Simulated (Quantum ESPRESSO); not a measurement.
# Monolayer GeSe, strain +4 %: surface electronic structure

How far below the vacuum do the levels of monolayer GeSe, strain +4 % lie, and where along the normal do they sit?

Program: Quantum ESPRESSO 7.5. Level of theory: DFT, PBEsol, plane waves, ultrasoft GBRV pseudopotentials, scalar-relativistic. Results are calculated unless marked as measured.

### Step 1. Set-up

The cell holds 4 atoms: 2 Ge and 2 Se. Cell: a = 3.973 Å, b = 4.555 Å, c = 17.784 Å, α = 90.0°, β = 90.0°, γ = 90.0°. It derives from GeSe. How the cell was made: sheets cut from a layered crystal; 1 sheet; biaxial strain (%): 4. Regions: L1, 2 atoms (1 Se and 1 Ge); L2, 2 atoms (1 Ge and 1 Se). Vacuum lies along c.

### Step 2. Relaxation

The cut or typed positions aren't at rest, and spectra shift with geometry, so the relaxation comes first. A dispersion term is on.

relax.in

```
&control
  calculation = 'relax'
  prefix = 'pes'
  outdir = './tmp'
  pseudo_dir = './pp'
  tprnfor = .true.
  nstep = 45
  forc_conv_thr = 0.00117
/
&system
  ibrav = 0
  nat = 4
  ntyp = 2
  ecutwfc = 40.0
  ecutrho = 200.0
  occupations = 'smearing'
  nbnd = 28
  smearing = 'fd'
  degauss = 0.00147
  vdw_corr = 'dft-d3'
  dftd3_version = 4
/
&electrons
  conv_thr = 2.4e-08
  mixing_beta = 0.3
  electron_maxstep = 120
  mixing_mode = 'local-TF'
/
&ions
/
ATOMIC_SPECIES
Ge 72.6300 ge_pbesol_v1.4.uspp.F.UPF
Se 78.9710 se_pbesol_v1.uspp.F.UPF
CELL_PARAMETERS angstrom
 3.972800000 0.000000000 0.000000000
 0.000000000 4.555200000 0.000000000
 0.000000000 0.000000000 17.783820000
ATOMIC_POSITIONS crystal
Ge 0.250000000 0.394000000 0.578268336
Se 0.750000000 0.003000000 0.561886591
Se 0.250000000 0.503000000 0.438113409
Ge 0.750000000 0.894000000 0.421731664
K_POINTS automatic
6 6 1 0 0 0
```

Run with:

```
$ OMP_NUM_THREADS=1 mpirun -n 4 pw.x -nk 4 -in relax.in > relax.out
```

The program printed:

```text
Program PWSCF v.7.5 starts

     This program is part of the open-source Quantum ESPRESSO suite
     for quantum simulation of materials; please cite
         "P. Giannozzi et al., J. Phys.:Condens. Matter 21 395502 (2009);
         "P. Giannozzi et al., J. Phys.:Condens. Matter 29 465901 (2017);
         "P. Giannozzi et al., J. Chem. Phys. 152 154105 (2020);
          URL
     in publications or presentations arising from this work. More details at

     Parallel version (MPI & OpenMP), running on       4 processor cores
     Number of MPI processes:                 4
     Threads/MPI process:                     1

     MPI processes distributed on     1 nodes
     61554 MiB available memory on the printing compute node when the environment starts

     Current dimensions of program PWSCF are:
     Max number of different atomic species (ntypx) = 10
     Max number of k-points (npk) =  40000
     Max angular momentum in pseudopotentials (lmaxx) =  4
     Message from routine setup:
     using ibrav=0 with symmetry is DISCOURAGED, use correct ibrav instead

     K-points division:     npool     =       4
     Subspace diagonalization in iterative solution of the eigenvalue problem:
     a serial algorithm will be used

     G-vector sticks info
     --------------------
     sticks:   dense  smooth     PW     G-vecs:    dense   smooth      PW
     Sum        1027     817    247               103721    74115   11975

     Using Slab Decomposition

     bravais-lattice index     =            0
     lattice parameter (alat)  =       7.5075  a.u.
     unit-cell volume          =    2171.8299 (a.u.)^3
     number of atoms/cell      =            4
     number of atomic types    =            2
     number of electrons       =        40.00
     number of Kohn-Sham states=           28
     kinetic-energy cutoff     =      40.0000  Ry
     charge density cutoff     =     200.0000  Ry
     scf convergence threshold =      2.4E-08
     mixing beta               =       0.3000
     number of iterations used =            8  local-TF  mixing
     energy convergence thresh.=      1.0E-04
     force convergence thresh. =      1.2E-03
     Exchange-correlation= SLA  PW   PSX  PSC
                           (   1   4  10   8   0   0   0)
     nstep                     =           45

     celldm(1)=   7.507504  celldm(2)=   0.000000  celldm(3)=   0.000000
     celldm(4)=   0.000000  celldm(5)=   0.000000  celldm(6)=   0.000000

     crystal axes: (cart. coord. in units of alat)
               a(1) = (   1.000000   0.000000   0.000000 )
               a(2) = (   0.000000   1.146597   0.000000 )
               a(3) = (   0.000000   0.000000   4.476394 )

     reciprocal axes: (cart. coord. in units 2 pi/alat)
               b(1) = (  1.000000  0.000000  0.000000 )
               b(2) = (  0.000000  0.872146  0.000000 )
               b(3) = (  0.000000  0.000000  0.223394 )

     PseudoPot. # 1 for Ge read from file:
     ./pp/ge_pbesol_v1.4.uspp.F.UPF
     Pseudo is Ultrasoft + core correction, Zval = 14.0
     Generated by new atomic code, or converted to UPF format
     Using radial grid of  873 points,  6 beta functions with:
                l(1) =   0
                l(2) =   0
                l(3) =   1
                l(4) =   1
                l(5) =   2
                l(6) =   2
     Q(r) pseudized with  8 coefficients,  rinner =    1.400   1.400   1.400
                                                       1.400   1.400

     PseudoPot. # 2 for Se read from file:
     ./pp/se_pbesol_v1.uspp.F.UPF
     Pseudo is Ultrasoft + core correction, Zval =  6.0
     Generated by new atomic code, or converted to UPF format
     Using radial grid of  877 points,  6 beta functions with:
                l(1) =   0
                l(2) =   0
                l(3) =   1
                l(4) =   1
                l(5) =   2
                l(6) =   2
     Q(r) pseudized with  8 coefficients,  rinner =    1.300   1.300   1.300
                                                       1.300   1.300

     atomic species   valence    mass     pseudopotential
     Ge               14.00    72.63000     Ge( 1.00)
     Se                6.00    78.97100     Se( 1.00)

      4 Sym. Ops. (no inversion) found ( 3 have fractional translation)

   Cartesian axes

     site n.     atom                  positions (alat units)
         1        Ge     tau(   1) = (   0.2500000   0.4517592   2.5885572  )
         2        Se     tau(   2) = (   0.7500000   0.0034398   2.5152260  )
         3        Se     tau(   3) = (   0.2500000   0.5767382   1.9611684  )
         4        Ge     tau(   4) = (   0.7500000   1.0250576   1.8878373  )

     --------------------------------------------
     DFT-D3 Dispersion Correction (3-body terms):
     --------------------------------------------
       Reference C6 values for interpolation:

         atom   Coordination number   C6
         Ge         0.000           727.09
         Ge         0.943           633.70
         Ge         1.945           573.31
         Ge         2.919           459.90
         Ge         3.897           360.58
         Se         0.000           427.35
         Se         0.990           427.57
         Se         1.981           421.05

       Values used:

         atom   Coordination number  R0_AB[au]  C6      C8
         Ge         2.777            3.649    465.89  42910.06
         Se         2.867            3.332    421.05  29958.37
         Se         2.867            3.332    421.05  29958.37
         Ge         2.777            3.649    465.89  42910.06

         Molecular C6 ( Ry / a.u.^6 ) =      7075.36

     number of k points=    16  Fermi-Dirac smearing, width (Ry)=  0.0015
                       cart. coord. in units 2pi/alat
        k(    1) = (   0.0000000   0.0000000   0.0000000), wk =   0.0555556
        k(    2) = (   0.0000000   0.1453577   0.0000000), wk =   0.1111111
        k(    3) = (   0.0000000   0.2907154   0.0000000), wk =   0.1111111
        k(    4) = (   0.0000000  -0.4360731   0.0000000), wk =   0.0555556
        k(    5) = (   0.1666667   0.0000000   0.0000000), wk =   0.1111111
        k(    6) = (   0.1666667   0.1453577   0.0000000), wk =   0.2222222
        k(    7) = (   0.1666667   0.2907154   0.0000000), wk =   0.2222222
        k(    8) = (   0.1666667  -0.4360731   0.0000000), wk =   0.1111111
        k(    9) = (   0.3333333   0.0000000   0.0000000), wk =   0.1111111
        k(   10) = (   0.3333333   0.1453577   0.0000000), wk =   0.2222222
        k(   11) = (   0.3333333   0.2907154   0.0000000), wk =   0.2222222
[...]
energy             new  =    -513.0743449833 Ry

     CASE: energy            _new < energy            _old

     new trust radius        =       0.0486231259 bohr
     new conv_thr            =       0.0000000008 Ry

ATOMIC_POSITIONS (crystal)
Ge               0.2500000000        0.3841087811        0.5710844906
Se               0.7500000000        0.0128912189        0.5661096551
Se               0.2500000000        0.5128912189        0.4338903449
Ge               0.7500000000        0.8841087811        0.4289155094

     XML data file
     NEW-OLD atomic charge density approx. for the potential

[...]
per-process dynamical memory:    94.4 Mb

     Self-consistent Calculation

[...]
End of self-consistent calculation

[...]
k = 0.0000-0.4361 0.0000 (  9258 PWs)   bands (ev):

[...]
k = 0.1667 0.1454 0.0000 (  9310 PWs)   bands (ev):

[...]
k = 0.1667 0.2907 0.0000 (  9285 PWs)   bands (ev):

[...]
k = 0.1667-0.4361 0.0000 (  9272 PWs)   bands (ev):

[...]
k = 0.3333 0.0000 0.0000 (  9287 PWs)   bands (ev):

[...]
k = 0.3333 0.1454 0.0000 (  9250 PWs)   bands (ev):

[...]
k = 0.3333 0.2907 0.0000 (  9271 PWs)   bands (ev):

[...]
3.0441   4.2026   4.3432   4.6680

          k = 0.3333-0.4361 0.0000 (  9272 PWs)   bands (ev):

[...]
4.0326   4.0326   4.5804   4.5804

          k =-0.5000 0.0000 0.0000 (  9208 PWs)   bands (ev):

[...]
2.0358   2.0358   5.0553   5.0553

          k =-0.5000 0.1454 0.0000 (  9234 PWs)   bands (ev):

[...]
2.2710   2.2710   4.9519   4.9519

          k =-0.5000 0.2907 0.0000 (  9262 PWs)   bands (ev):

[...]
3.9732   3.9732   4.6494   4.6494

          k =-0.5000-0.4361 0.0000 (  9252 PWs)   bands (ev):

[...]
4.4828   4.4828   4.9707   4.9707

     the Fermi energy is    -0.6096 ev

!    total energy              =    -513.07478285 Ry
[...]
smearing contrib. (-TS)   =      -0.00000000 Ry
     internal energy E=F+TS    =    -513.07478285 Ry

     The total energy is F=E-TS. E is the sum of the following terms:
     one-electron contribution =   -1253.36309838 Ry
     hartree contribution      =     645.64109601 Ry
     xc contribution           =    -173.78286150 Ry
     ewald contribution        =     268.48115331 Ry
     DFT-D3 Dispersion         =      -0.05107230 Ry

     convergence has been achieved in   9 iterations

[...]
Forces acting on atoms (cartesian axes, Ry/au):

     atom    1 type  1   force =     0.00000000    0.00509795   -0.00109659
     atom    2 type  2   force =     0.00000000   -0.00509795    0.00142766
     atom    3 type  2   force =    -0.00000000   -0.00509795   -0.00142766
     atom    4 type  1   force =     0.00000000    0.00509795    0.00109659

     Total force =     0.010509     Total SCF correction =     0.000020
     Energy error            =      4.4E-04 Ry
     Gradient error          =      5.1E-03 Ry/Bohr

     number of scf cycles    =  10
     number of bfgs steps    =   9

     energy             old  =    -513.0743449833 Ry
     energy             new  =    -513.0747828509 Ry

     CASE: energy            _new < energy            _old

     new trust radius        =       0.0729346889 bohr
     new conv_thr            =       0.0000000010 Ry

ATOMIC_POSITIONS (crystal)
Ge               0.2500000000        0.3859338801        0.5696476272
Se               0.7500000000        0.0110661199        0.5682289595
Se               0.2500000000        0.5110661199        0.4317710405
Ge               0.7500000000        0.8859338801        0.4303523728

     XML data file
     NEW-OLD atomic charge density approx. for the potential

[...]
per-process dynamical memory:    94.4 Mb

     Self-consistent Calculation

[...]
total energy              =    -513.07518968 Ry
     estimated scf accuracy    <       0.00018797 Ry

     iteration #  2     ecut=    40.00 Ry     beta= 0.30
     Davidson diagonalization with overlap
     ethr =  4.70E-07,  avg # of iterations =  1.0

     negative rho (up, down):  5.975E-04 0.000E+00

     total cpu time spent up to now is      263.0 secs

     total energy              =    -513.07516816 Ry
     estimated scf accuracy    <       0.00011063 Ry

     iteration #  3     ecut=    40.00 Ry     beta= 0.30
     Davidson diagonalization with overlap
     ethr =  2.77E-07,  avg # of iterations =  1.5

     negative rho (up, down):  5.419E-04 0.000E+00

     total cpu time spent up to now is      265.4 secs

     total energy              =    -513.07517407 Ry
     estimated scf accuracy    <       0.00000205 Ry

     iteration #  4     ecut=    40.00 Ry     beta= 0.30
     Davidson diagonalization with overlap
     ethr =  5.14E-09,  avg # of iterations =  4.3

     negative rho (up, down):  4.667E-04 0.000E+00

     total cpu time spent up to now is      268.5 secs

     total energy              =    -513.07517464 Ry
     estimated scf accuracy    <       0.00000074 Ry

     iteration #  5     ecut=    40.00 Ry     beta= 0.30
     Davidson diagonalization with overlap
     ethr =  1.86E-09,  avg # of iterations =  2.0

     negative rho (up, down):  4.442E-04 0.000E+00

     total cpu time spent up to now is      270.9 secs

     total energy              =    -513.07517461 Ry
     estimated scf accuracy    <       0.00000015 Ry

     iteration #  6     ecut=    40.00 Ry     beta= 0.30
     Davidson diagonalization with overlap
     ethr =  3.77E-10,  avg # of iterations =  2.3

     negative rho (up, down):  4.292E-04 0.000E+00

     total cpu time spent up to now is      273.5 secs

     total energy              =    -513.07517466 Ry
     estimated scf accuracy    <       0.00000004 Ry

     iteration #  7     ecut=    40.00 Ry     beta= 0.30
     Davidson diagonalization with overlap
     ethr =  1.01E-10,  avg # of iterations =  2.9

     negative rho (up, down):  4.191E-04 0.000E+00

     total cpu time spent up to now is      276.2 secs

     total energy              =    -513.07517467 Ry
     estimated scf accuracy    <       0.00000001 Ry

     iteration #  8     ecut=    40.00 Ry     beta= 0.30
     Davidson diagonalization with overlap
     ethr =  3.06E-11,  avg # of iterations =  2.5

     negative rho (up, down):  4.038E-04 0.000E+00

     total cpu time spent up to now is      278.7 secs

     total energy              =    -513.07517468 Ry
     estimated scf accuracy    <          5.8E-09 Ry

     iteration #  9     ecut=    40.00 Ry     beta= 0.30
     Davidson diagonalization with overlap
     ethr =  1.46E-11,  avg # of iterations =  2.6

     negative rho (up, down):  4.011E-04 0.000E+00

     total cpu time spent up to now is      280.7 secs

     End of self-consistent calculation

          k = 0.0000 0.0000 0.0000 (  9341 PWs)   bands (ev):

[...]
-25.7880 -25.7838 -15.3590 -14.0092  -9.0253  -7.1594  -5.3202  -4.6658
    -4.4857  -3.0973  -2.8600  -1.8080   0.3014   0.8624   1.3983   2.2850
     2.8919   3.5304   3.8335   3.9247

          k = 0.0000 0.1454 0.0000 (  9333 PWs)   bands (ev):

   -25.8309 -25.8307 -25.8282 -25.8259 -25.8084 -25.8022 -25.7943 -25.7912
   -25.7878 -25.7842 -15.2523 -14.0555  -9.1941  -7.6377  -5.0778  -4.3521
    -4.2978  -3.0954  -2.4269  -2.1030   0.4956   0.8432   1.0223   1.8722
     3.0717   3.3020   3.6930   3.7283

          k = 0.0000 0.2907 0.0000 (  9267 PWs)   bands (ev):

   -25.8306 -25.8295 -25.8291 -25.8267 -25.8066 -25.8031 -25.7936 -25.7918
   -25.7871 -25.7850 -14.9600 -14.2355  -9.3645  -8.4840  -4.5685  -3.9879
    -3.6252  -3.1895  -2.6010  -1.6639  -0.1274   0.8401   1.1222   1.3540
     2.22
```

Wall time 5.8 min (4 MPI ranks of Arm Neoverse V1, shared host); 23 min of CPU time.

The steps of the relaxation:

```
step  energy less that of the first step (eV)  largest force (eV/Å)
   1                                   0.0000                0.6150
   2                                  -0.0182                0.5222
   3                                  -0.0350                0.4237
   4                                  -0.0539                0.2775
   5                                  -0.0684                0.1610
   6                                  -0.0709                0.1798
   7                                  -0.0736                0.1840
   8                                  -0.0768                0.1775
   9                                  -0.0815                0.1617
  10                                  -0.0875                0.1361
  11                                  -0.0928                0.1127
  12                                  -0.0941                0.0965
  13                                  -0.0953                0.0592
  14                                  -0.0958                0.0301
```

The atoms that moved most (Å):

```
atom     dx      dy      dz  length
 Ge4  0.000  -0.023   0.162   0.164
 Ge1  0.000  -0.023  -0.162   0.164
 Se3  0.000   0.023  -0.118   0.120
 Se2  0.000   0.023   0.118   0.120
```

Final coordinates:

```cif
data_structure
_symmetry_space_group_name_H-M 'P 1'
_symmetry_Int_Tables_number 1
_cell_length_a 3.9728
_cell_length_b 4.5552
_cell_length_c 17.7838
_cell_angle_alpha 90.000
_cell_angle_beta 90.000
_cell_angle_gamma 90.000
_cell_volume 321.83
loop_
_atom_site_label
_atom_site_type_symbol
_atom_site_fract_x
_atom_site_fract_y
_atom_site_fract_z
_atom_site_occupancy
Ge1 Ge 0.25000 0.38901 0.56916 1
Se2 Se 0.75000 0.00799 0.56850 1
Se3 Se 0.25000 0.50799 0.43150 1
Ge4 Ge 0.75000 0.88901 0.43084 1
```

Numbers from this step:

```
free energy       : -6980.7463 eV
Fermi energy      : -0.6065 eV
gap on the k-mesh : 1.538 eV
```

The relaxation ends 24 meV an atom lower, with a largest force of 0.030 eV/Å.

[end of part 1 of 6]

[Logs are printed without paths, hosts, clocks, repeated set-up lines and the standing remarks that a program may print on its own settings, such as how far it seeks lower states.]

[Hosts, paths, dates, database ids (printed as entryN), source tags and the programs' standing remarks are cut or masked in the printed files.]

[Maps of the electrostatic potential energy from the unnamed code leave out the sawtooth potential of an applied field or a dipole correction, so their vacuum need not be flat; work functions include it.]
